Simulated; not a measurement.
## Optical response of a layer of TiSeO (model structure)

A sheet has no bulk dielectric constant, so the results for TiSeO (model structure) are given per area. The cell was made here by substitution or stacking, whether or not such a phase is known.

Main program and level: unnamed code; DFT, PBE, plane-wave PAW, default files, scalar-relativistic, independent-particle optical response without local fields.

### 1. The starting structure

The cell holds 3 atoms: 1 Se, 1 Ti and 1 O. Its edges and angles: a = 3.170 Å, b = 3.170 Å, c = 29.108 Å, α = 90.0°, β = 90.0°, γ = 120.0°. All S replaced by O in a single layer of TiSeS. Vacuum lies along c. The height across the vacuum is the one that the program set for its solve, not the one typed.

### 2. Relaxation

The structure was built or cut out here, so it is relaxed before any spectrum is computed.

This step: DFT, PBE, plane-wave PAW, default files, scalar-relativistic, relaxation.

File input.yaml:

```yaml
crystal:
  lattice:
    - [3.17024667, 0.0, 0.0]
    - [-1.58512333, 2.74551415, 0.0]
    - [0.0, 0.0, 18.92030911]
  atoms:
    - { symbol: Se, position: [0.66666667, 0.33333333, 0.57013807] }
    - { symbol: Ti, position: [0.0, 0.0, 0.49375367] }
    - { symbol: O, position: [0.33333333, 0.66666667, 0.42986193] }
  periodic: [true, true, false]
kpoints:
  mp_grid: { grid: [10, 10, 1] }
scf:
  occupations: { method: fermi_dirac, width: 0.05 }
hamiltonian:
  xc: pbe
  pseudopotentials: { kind: paw }
output:
  forces: true
  stress: true
relax:
  f_tol: 0.02
  max_steps: 50
  cell: {}
```

Launch:

```bash
$ dft run input.yaml --threads 4 --pin off --max-ram 8192MiB --backend cpu --events-out ev --progress --plain --runs-dir out
```

Numbers of over 12 decimals in the logs are rounded to 6 here.

The program printed:

```text
Warning: crystal.periodic: the lattice vector that does not repeat stood 0.000° off the slab's normal, 18.920 Å along it as the deck builds it. The run solves the slab on a vector along the normal, 29.108 Å long, with every atom where it was (on the deck's vector they left 16.27 Å outside them, and the widest stretch free of ions among them is 1.45 Å). A fractional position that the run reports is one of the run's ce [...]
crystal.periodic: the lattice vector that does not repeat stood 0.000° off the slab's normal, 18.920 Å along it as the deck builds it. The run solves the slab on a vector along the normal, 29.108 Å long, with every atom where it was (on the deck's vector they left 16.27 Å outside them, and the widest stretch free of ions among them is 1.45 Å). A fractional position that the run reports is one of the run's cell, which [...]
Engine: dft, x86_64-unknown-linux-gnu
Pseudopotentials: kind: paw
Pseudopotential: Se, paw, valence charge 16, recommended cutoff 420 eV (normal), Se.paw
Pseudopotential: Ti, paw, valence charge 12, recommended cutoff 420 eV (normal), Ti.paw
Pseudopotential: O, paw, valence charge 6, recommended cutoff 420 eV (normal), O.paw
Functional definition: PBE
  parameter kappa = 0.804
  parameter beta = 0.066725
  exchange = pbe_x(kappa = kappa, mu = beta*pi^2/3)
  correlation = pbe_c(beta = beta)
Crystal: 3 atoms, lattice volume = 253.356 Å³
Basis set: ecut = 420 eV, 4945 PW (Γ), exchange–correlation on 48×48×400 points (8 copies of the dense FFT grid, shifted against one another)
Bands: 21, of which v1, the nominal top of the filled ones, is band 17 counted from 1 (16 counted from 0)
Symmetry: 6 space group operations
Space group: P3m1 (ITA 156), of the structure as read, at distance tolerance 6.3e-5 Å
k-points: 14 of 100 (time reversal used)
Non-local potential: Se, projectors of the file, l = 0: 2, l = 1: 2, l = 2: 3, l = 3: 1
Non-local potential: Ti, projectors of the file, l = 0: 3, l = 1: 2, l = 2: 3, l = 3: 1
Non-local potential: O, projectors of the file, l = 0: 2, l = 1: 2, l = 2: 1
PAW form: soft (Blöchl's): semilocal exchange-correlation on the pseudo side does not see the compensation charge
PAW one-centre angular grid: Se, 590 points (default); XC on 64 Gauss nodes
PAW one-centre angular grid: Ti, 590 points (default); XC on 64 Gauss nodes
PAW one-centre angular grid: O, 110 points (default); XC on 64 Gauss nodes
Initial density: superposition of atomic densities (neutral atoms: chi_scale 0, normalization atom), corrected by the library's trained network
Initial wavefunctions: pseudopotential atomic-orbital guess
Functional: x = pbe(κ = 0.804, μ = 0.219515), c = pbe(β = 0.066725)
SCF iter   1: F=—  HF=-8537.969148 eV  |F-HF|=—  |Δ(HF+E_count)|=         —  Δρ=3.18e-3  dr2=9.99e-2  ethr=1.77e-3  ⟨swp⟩=12.9  Hψ=2143  notcnv=0
preconditioner: auto → LDOS  [insulator: Δε(μ)=0.234 eV  Ē_g=8.051 eV  σ=0.050 eV  W_gap=0.81  n_scr=18 (ndim 8)  ℏωp=9.3 eV  f_vac=0.793  D(μ)=0.19/eV (n_scr^D=2)  ε∞_Penn≈2.3  β→1.0]
SCF iter   2: F=—  HF=-8538.013010 eV  |F-HF|=—  |Δ(HF+E_count)|=   4.39e-2  Δρ=7.34e-3  dr2=5.86e-1  ethr=2.94e-4  ⟨swp⟩=4.1  Hψ=698  notcnv=0  recentre
SCF iter   3: F=—  HF=-8537.963197 eV  |F-HF|=—  |Δ(HF+E_count)|=   4.98e-2  Δρ=1.46e-3  dr2=2.22e-2  ethr=2.94e-4  ⟨swp⟩=3.1  Hψ=510  notcnv=0
SCF iter   4: F=—  HF=-8537.962183 eV  |F-HF|=—  |Δ(HF+E_count)|=   1.01e-3  Δρ=3.97e-4  dr2=5.38e-4  ethr=6.52e-5  ⟨swp⟩=2.1  Hψ=523  notcnv=0
SCF iter   5: F=—  HF=-8537.962282 eV  |F-HF|=—  |Δ(HF+E_count)|=   9.84e-5  Δρ=1.17e-4  dr2=3.72e-5  ethr=1.58e-6  ⟨swp⟩=3.1  Hψ=552  notcnv=0
SCF iter   6: F=—  HF=-8537.962196 eV  |F-HF|=—  |Δ(HF+E_count)|=   8.54e-5  Δρ=5.76e-5  dr2=6.70e-6  ethr=1.10e-7  ⟨swp⟩=3.4  Hψ=644  notcnv=0
SCF iter   7: F=—  HF=-8537.962202 eV  |F-HF|=—  |Δ(HF+E_count)|=   5.95e-6  Δρ=1.74e-5  dr2=3.63e-7  ethr=1.97e-8  ⟨swp⟩=3.1  Hψ=505  notcnv=0
SCF iter   8: F=-8537.962204 eV  HF=-8537.962204 eV  |F-HF|=1.95e-7  |Δ(HF+E_count)|=   1.52e-6  Δρ=5.85e-6  dr2=5.22e-8  ethr=2.94e-10  ⟨swp⟩=7.4  Hψ=1348  notcnv=0
SCF 1 converged in 8 iterations: F = -8537.962204 eV  dr2 = 5.22e-8
  greatest PAW one-centre occupation: 1.000 electrons in one spin orbital (limit 2), on the Se atom at site 0 (counted from 0), in its partial waves of l = 2
relax step   1: F+E_penalty+E_count = -8537.96220392 eV  Δ(F+E_penalty+E_count) = +0.000e0 eV  max|allowed force component| = 8.186e0 eV/Å  Δτ_max = 0.0000 Å  P = +6.358 N/m  Ω = 253.356 Å³  fix = [c, alpha, beta]  reactions: c +0.000 N/m  (8 SCF iters, dr2 threshold 1.00e-7 eV, accepted)
Crystal: 3 atoms, lattice volume = 260.139 Å³
Basis set: ecut = 420 eV, 5149 PW (Γ), exchange–correlation on 48×48×400 points (8 copies of the dense FFT grid, shifted against one another)
Initial density: handed on by an earlier stage of this run
Initial wavefunctions: those handed on with the density
iter 1 solved again at ethr=2.34e-3 eV; its pass at ethr=3.10e-3 eV (dr2=7.96e-1 eV) is discarded
SCF iter   1: F=—  HF=-8539.664570 eV  |F-HF|=—  |Δ(HF+E_count)|=         —  Δρ=1.29e-2  dr2=7.95e-1  ethr=2.34e-3  ⟨swp⟩=1.4  Hψ=2526  notcnv=0
preconditioner: auto → LDOS  [insulator: Δε(μ)=0.306 eV  Ē_g=8.527 eV  σ=0.050 eV  W_gap=0.85  n_scr=18 (ndim 8)  ℏωp=9.2 eV  f_vac=0.792  D(μ)=0.20/eV (n_scr^D=2)  ε∞_Penn≈2.2  β→1.0]
SCF iter   2: F=—  HF=-8539.801711 eV  |F-HF|=—  |Δ(HF+E_count)|=   1.37e-1  Δρ=1.70e-2  dr2=2.82e0  ethr=2.34e-3  ⟨swp⟩=4.9  Hψ=716  notcnv=0  defer=1  recentre
SCF iter   3: F=—  HF=-8539.549375 eV  |F-HF|=—  |Δ(HF+E_count)|=   2.52e-1  Δρ=5.96e-3  dr2=4.84e-1  ethr=2.34e-3  ⟨swp⟩=3.6  Hψ=662  notcnv=0
SCF iter   4: F=—  HF=-8539.506562 eV  |F-HF|=—  |Δ(HF+E_count)|=   4.28e-2  Δρ=1.26e-3  dr2=1.91e-3  ethr=1.42e-3  ⟨swp⟩=2.6  Hψ=441  notcnv=0
SCF iter   5: F=—  HF=-8539.508082 eV  |F-HF|=—  |Δ(HF+E_count)|=   1.52e-3  Δρ=5.57e-4  dr2=5.88e-4  ethr=5.62e-6  ⟨swp⟩=3.6  Hψ=808  notcnv=0
SCF iter   6: F=—  HF=-8539.508099 eV  |F-HF|=—  |Δ(HF+E_count)|=   1.65e-5  Δρ=1.15e-4  dr2=5.16e-5  ethr=1.73e-6  ⟨swp⟩=2.6  Hψ=431  notcnv=0
SCF iter   7: F=—  HF=-8539.508039 eV  |F-HF|=—  |Δ(HF+E_count)|=   6.02e-5  Δρ=2.95e-5  dr2=6.53e-6  ethr=1.52e-7  ⟨swp⟩=3.1  Hψ=535  notcnv=0
SCF iter   8: F=-8539.508040 eV  HF=-8539.508040 eV  |F-HF|=2.69e-7  |Δ(HF+E_count)|=   1.50e-6  Δρ=5.09e-6  dr2=3.53e-8  ethr=8.82e-10  ⟨swp⟩=5.7  Hψ=1599  notcnv=0
SCF 2 converged in 8 iterations: F = -8539.508040 eV  dr2 = 3.53e-8
relax step   2: F+E_penalty+E_count = -8539.50804029 eV  Δ(F+E_penalty+E_count) = -1.546e0 eV  max|allowed force component| = 2.016e0 eV/Å  Δτ_max = 0.1957 Å  P = +0.404 N/m  Ω = 260.139 Å³  energy of the carried Pulay correction = -2.183e-3 eV  fix = [c, alpha, beta]  reactions: c +0.000 N/m  (8 SCF iters, dr2 threshold 3.00e-7 eV, accepted)
Crystal: 3 atoms, lattice volume = 258.125 Å³
Basis set: ecut = 420 eV, 5125 PW (Γ), exchange–correlation on 48×48×400 points (8 copies of the dense FFT grid, shifted against one another)
iter 1 solved again at ethr=2.11e-4 eV; its pass at ethr=3.10e-3 eV (dr2=7.17e-2 eV) is discarded
SCF iter   1: F=—  HF=-8539.627024 eV  |F-HF|=—  |Δ(HF+E_count)|=         —  Δρ=4.74e-3  dr2=7.34e-2  ethr=2.11e-4  ⟨swp⟩=2.0  Hψ=2135  notcnv=0
preconditioner: auto → LDOS  [insulator: Δε(μ)=0.408 eV  Ē_g=8.684 eV  σ=0.050 eV  W_gap=0.52  n_scr=18 (ndim 8)  ℏωp=9.2 eV  f_vac=0.793  D(μ)=0.60/eV (n_scr^D=6)  ε∞_Penn≈2.1  β→1.0]
SCF iter   2: F=—  HF=-8539.621659 eV  |F-HF|=—  |Δ(HF+E_count)|=   5.37e-3  Δρ=4.19e-3  dr2=5.22e-2  ethr=2.11e-4  ⟨swp⟩=4.0  Hψ=761  notcnv=0
SCF iter   3: F=—  HF=-8539.603285 eV  |F-HF|=—  |Δ(HF+E_count)|=   1.84e-2  Δρ=8.20e-4  dr2=1.48e-3  ethr=1.53e-4  ⟨swp⟩=3.1  Hψ=556  notcnv=0
SCF iter   4: F=—  HF=-8539.603246 eV  |F-HF|=—  |Δ(HF+E_count)|=   3.84e-5  Δρ=5.04e-4  dr2=6.57e-4  ethr=4.36e-6  ⟨swp⟩=3.3  Hψ=603  notcnv=0
SCF iter   5: F=—  HF=-8539.603168 eV  |F-HF|=—  |Δ(HF+E_count)|=   7.84e-5  Δρ=1.32e-4  dr2=4.51e-5  ethr=1.93e-6  ⟨swp⟩=2.3  Hψ=383  notcnv=0
SCF iter   6: F=—  HF=-8539.603106 eV  |F-HF|=—  |Δ(HF+E_count)|=   6.20e-5  Δρ=4.50e-5  dr2=2.01e-5  ethr=1.33e-7  ⟨swp⟩=3.1  Hψ=538  notcnv=0
SCF iter   7: F=—  HF=-8539.603106 eV  |F-HF|=—  |Δ(HF+E_count)|=   1.91e-7  Δρ=1.40e-5  dr2=9.94e-7  ethr=5.92e-8  ⟨swp⟩=2.4  Hψ=381  notcnv=0
SCF iter   8: F=-8539.603106 eV  HF=-8539.603106 eV  |F-HF|=1.46e-7  |Δ(HF+E_count)|=   2.53e-7  Δρ=3.77e-6  dr2=2.02e-8  ethr=8.82e-10  ⟨swp⟩=7.4  Hψ=1340  notcnv=0
SCF 3 converged in 8 iterations: F = -8539.603106 eV  dr2 = 2.02e-8
relax step   3: F+E_penalty+E_count = -8539.60310606 eV  Δ(F+E_penalty+E_count) = -9.507e-2 eV  max|allowed force component| = 2.363e-1 eV/Å  Δτ_max = 0.0690 Å  P = +1.826 N/m  Ω = 258.125 Å³  energy of the carried Pulay correction = -1.541e-3 eV  fix = [c, alpha, beta]  reactions: c +0.000 N/m  (8 SCF iters, dr2 threshold 3.00e-7 eV, accepted)
[...]
relax step   4: F+E_penalty+E_count = -8539.61106165 eV  Δ(F+E_penalty+E_count) = -7.956e-3 eV  max|allowed force component| = 4.685e-2 eV/Å  Δτ_max = 0.0068 Å  P = +0.209 N/m  Ω = 261.798 Å³  energy of the carried Pulay correction = -2.708e-3 eV  fix = [c, alpha, beta]  reactions: c +0.000 N/m  (7 SCF iters, dr2 threshold 3.00e-7 eV, accepted)
[...]
relax step   5: F+E_penalty+E_count = -8539.61105679 eV  Δ(F+E_penalty+E_count) = +4.865e-6 eV  max|allowed force component| = 6.575e-3 eV/Å  Δτ_max = 0.0018 Å  P = +0.006 N/m  Ω = 262.447 Å³  energy of the carried Pulay correction = -2.913e-3 eV  fix = [c, alpha, beta]  reactions: c +0.000 N/m  (5 SCF iters, dr2 threshold 1.37e-7 eV, accepted)
[...]
relax step   6: F+E_penalty+E_count = -8539.61443083 eV  Δ(F+E_penalty+E_count) = -3.374e-3 eV  max|allowed force component| = 6.037e-3 eV/Å  Δτ_max = 0.0000 Å  P = +0.071 N/m  Ω = 262.447 Å³  fix = [c, alpha, beta]  reactions: c +0.000 N/m  stress off target by 7.08e-2 N/m on what of the cell is left free  SCF on the basis re-selected at this cell (its energy is not comparable with the rows above)  (8 SCF iters)
[...]
relax step   7: F+E_penalty+E_count = -8539.61438362 eV  Δ(F+E_penalty+E_count) = +4.721e-5 eV  max|allowed force component| = 4.888e-4 eV/Å  Δτ_max = 0.0005 Å  P = +0.002 N/m  Ω = 262.668 Å³  energy of the carried Pulay correction = -6.460e-5 eV  fix = [c, alpha, beta]  reactions: c +0.000 N/m  (5 SCF iters, dr2 threshold 7.83e-9 eV, accepted)
iter 1 solved again at ethr=1.34e-6 eV; its pass at ethr=3.10e-3 eV (dr2=4.54e-4 eV) is discarded
SCF iter   1: F=—  HF=-8539.614285 eV  |F-HF|=—  |Δ(HF+E_count)|=         —  Δρ=1.69e-5  dr2=2.83e-8  ethr=1.34e-6  ⟨swp⟩=5.2  Hψ=2933  notcnv=0
eigensolver tolerance schedule: the retry pair's looser diagonalisation over-reported the residual by 16076.87 of it (diagonalisation noise at an unbounded share of the residual, at the tolerance the schedule requests for it); recorded, not acted on — ethr = c·dr2/N_el stays at c = 1.0e-1
preconditioner: auto → LDOS  [metal: Δε(μ)=0.165 eV  Ē_g=8.569 eV  σ=0.050 eV  W_gap=0.47  n_scr=16 (ndim 8)  ℏωp=9.2 eV  f_vac=0.794  D(μ)=0.59/eV (n_scr^D=4)  β→1.0]
SCF iter   2: F=—  HF=-8539.614447 eV  |F-HF|=—  |Δ(HF+E_count)|=   1.62e-4  Δρ=3.17e-6  dr2=4.89e-8  ethr=8.31e-11  ⟨swp⟩=5.8  Hψ=1089  notcnv=0
SCF iter   3: F=—  HF=-8539.614447 eV  |F-HF|=—  |Δ(HF+E_count)|=   3.47e-9  Δρ=1.72e-6  dr2=4.21e-8  ethr=8.31e-11  ⟨swp⟩=3.7  Hψ=662  notcnv=0
SCF iter   4: F=—  HF=-8539.614446 eV  |F-HF|=—  |Δ(HF+E_count)|=   6.65e-7  Δρ=1.07e-6  dr2=5.93e-9  ethr=8.31e-11  ⟨swp⟩=2.4  Hψ=356  notcnv=0
SCF iter   5: F=—  HF=-8539.614447 eV  |F-HF|=—  |Δ(HF+E_count)|=   4.52e-7  Δρ=2.91e-7  dr2=3.00e-10  ethr=1.75e-11  ⟨swp⟩=2.8  Hψ=425  notcnv=0
SCF iter   6: F=—  HF=-8539.614447 eV  |F-HF|=—  |Δ(HF+E_count)|=   1.63e-7  Δρ=1.81e-7  dr2=9.08e-11  ethr=1.00e-12  ⟨swp⟩=3.3  Hψ=543  notcnv=0
SCF iter   7: F=-8539.614447 eV  HF=-8539.614447 eV  |F-HF|=1.76e-8  |Δ(HF+E_count)|=   2.95e-8  Δρ=6.45e-8  dr2=1.38e-11  ethr=1.00e-12  ⟨swp⟩=8.3  Hψ=1845  notcnv=0
SCF 8 converged in 7 iterations: F = -8539.614447 eV  dr2 = 1.38e-11
relax step   8: F+E_penalty+E_count = -8539.61444673 eV  Δ(F+E_penalty+E_count) = -6.311e-5 eV  max|allowed force component| = 5.133e-4 eV/Å  Δτ_max = 0.0000 Å  P = +0.003 N/m  Ω = 262.668 Å³  fix = [c, alpha, beta]  reactions: c +0.000 N/m  stress off target by 3.24e-3 N/m on what of the cell is left free  SCF on the basis re-selected at this cell (its energy is not comparable with the rows above)  (7 SCF iters)
basis re-selected at this cell: Δ(F+E_penalty+E_count) = -6.311e-5 eV, ΔP = +0.001 N/m vs the last step (what re-selecting the basis moved, of the pressure what is left beyond the Pulay correction that the steps carried, after the strain that the cell walked since its last selection, with what the two solves' SCF thresholds leave and, on support functions, any second-order correction that the steps lacked; it is no m [...]
SCF converged after 7 iterations
Free energy (F): -8539.614447 eV
Harris-Foulkes:  -8539.614447 eV  (|F-HF|=1.76e-8)
Internal energy: -8539.608144 eV  (E = F + TS)
E sigma→0 (E₀):  -8539.611295 eV
Entropy (-TS):   -0.006303 eV (-2.101 meV/atom)
Fermi energy:    -4.329149 eV
--- Per-component energies (eV) ---
  E_band       = -1067.169016
  E_kinetic    = 565.709671
  E_local      = -72646.387689  (includes V_loc(G=0)·N_el)
  E_nonlocal   = -542.091390
  E_hartree    = 35928.086872
  E_xc         = -276.470735
  E_vxc        = -315.560578  (∫ρ·V_xc dr)
  E_paw        = -3115.304604  (= ΣΔE_a)
  E_vpaw       = 14.985237  (= ΣTr[D̂ρ^β])
  E_aug_tail   = 0.002005  (compensation charges beyond the density's cutoff)
  E_ewald      = 31546.847727
  E_smearing   = -0.006303  (= −TS)
  E_closure    = 0.000000  (closes the sum)
  Σ components = -8539.614447   (vs F -8539.614447, Δ=0.00e0)
--- Forces (eV/Å), atoms counted from 1 ---
  atom   1  Se     0.00000000    -0.00000000     0.00034675
  atom   2  Ti    -0.00000000     0.00000000     0.00016612
  atom   3  O     -0.00000000     0.00000000    -0.00051348
  max |Σ_I F_I| component: 6.12e-7 eV/Å
--- 2D stress c σ (N/m, compression-positive) ---
        0.003243       0.000000      -0.000000
        0.000000       0.003243       0.000000
       -0.000000       0.000000       0.000000
  P = ½ c Tr σ = 0.0032 N/m
--- Relaxed structure (6 steps of the walk, 6 accepted, 2 SCFs on fresh bases) ---
  F+E_penalty+E_count = -8539.61444673 eV   max|allowed force component| = 5.133e-4 eV/Å   (the final SCF, on the basis selected at the relaxed cell)
  cell:  # Å, volume = 262.6677 Å³
    - [3.227980, -2.939321692380204e-9, 0]
    - [-1.613990, 2.795512, 0]
    - [0, 0, 29.108136]
  atoms:
    - { symbol: Se, position: [0.666667, 0.333333, 0.372479] }
    - { symbol: Ti, position: [-9.242797549637192e-18, 0, 0.311873] }
    - { symbol: O, position: [0.333333, 0.666667, 0.286589] }
```

Elapsed: 15 s, on 4 threads of Intel Xeon Platinum 8488C (Sapphire Rapids), shared host; peak memory 0.65 GiB; 54 s of CPU time.

With the open boundary the program solves in a cell lengthened to 29.1 Å along the normal; volumes below are of that cell.

The steps of the relaxation:

| step | energy less that of the first step (eV) | largest force component (eV/Å) | volume (Å³) |
| --- | --- | --- | --- |
| 1 | 0.0000 | 8.1864 | 253.36 |
| 2 | -1.5458 | 2.0164 | 260.14 |
| 3 | -1.6409 | 0.2363 | 258.12 |
| 4 | -1.6489 | 0.0468 | 261.80 |
| 5 | -1.6489 | 0.0066 | 262.45 |
| 6* | -1.6522 | 0.0060 | 262.45 |
| 7 | -1.6522 | 0.0005 | 262.67 |
| 8* | -1.6522 | 0.0005 | 262.67 |

Relaxation steps marked * repeat the geometry before them on a plane-wave basis chosen anew for their cell, so energy and pressure can jump there.

Forces are held to the 6 operations that the run works with; a distortion that breaks them can't arise in this run.

| cell as run | before | after | change |
| --- | --- | --- | --- |
| a (Å) | 3.170 | 3.228 | +1.8 % |
| b (Å) | 3.170 | 3.228 | +1.8 % |

The atoms that moved most (Å, along periodic axes as changes of fractional coordinates times the final cell, across vacuum about the mean position):

| atom | dx | dy | dz | length |
| --- | --- | --- | --- | --- |
| Ti2 | 0.000 | 0.000 | -0.264 | 0.264 |
| O3 | 0.000 | 0.000 | 0.209 | 0.209 |
| Se1 | 0.000 | 0.000 | 0.055 | 0.055 |

Final coordinates:

```
Se Ti O
1.0
     3.22798    0.00000    0.00000
    -1.61399    2.79551    0.00000
     0.00000    0.00000   29.10814
Se Ti O
1 1 1
Direct
  0.66667 0.33333 0.37248
  0.00000 0.00000 0.31187
  0.33333 0.66667 0.28659
```

The relaxation ends with a largest force component of 5.1e-4 eV/Å.

(Part 1 of 2 ends here.)

[Logs are printed without paths, hosts, clocks, repeated set-up lines and the standing remarks that a program may print on its own settings, such as how far it seeks lower states.]

[Hosts, paths, dates, database ids (printed as entryN), source tags and the programs' standing remarks are cut or masked in the printed files.]
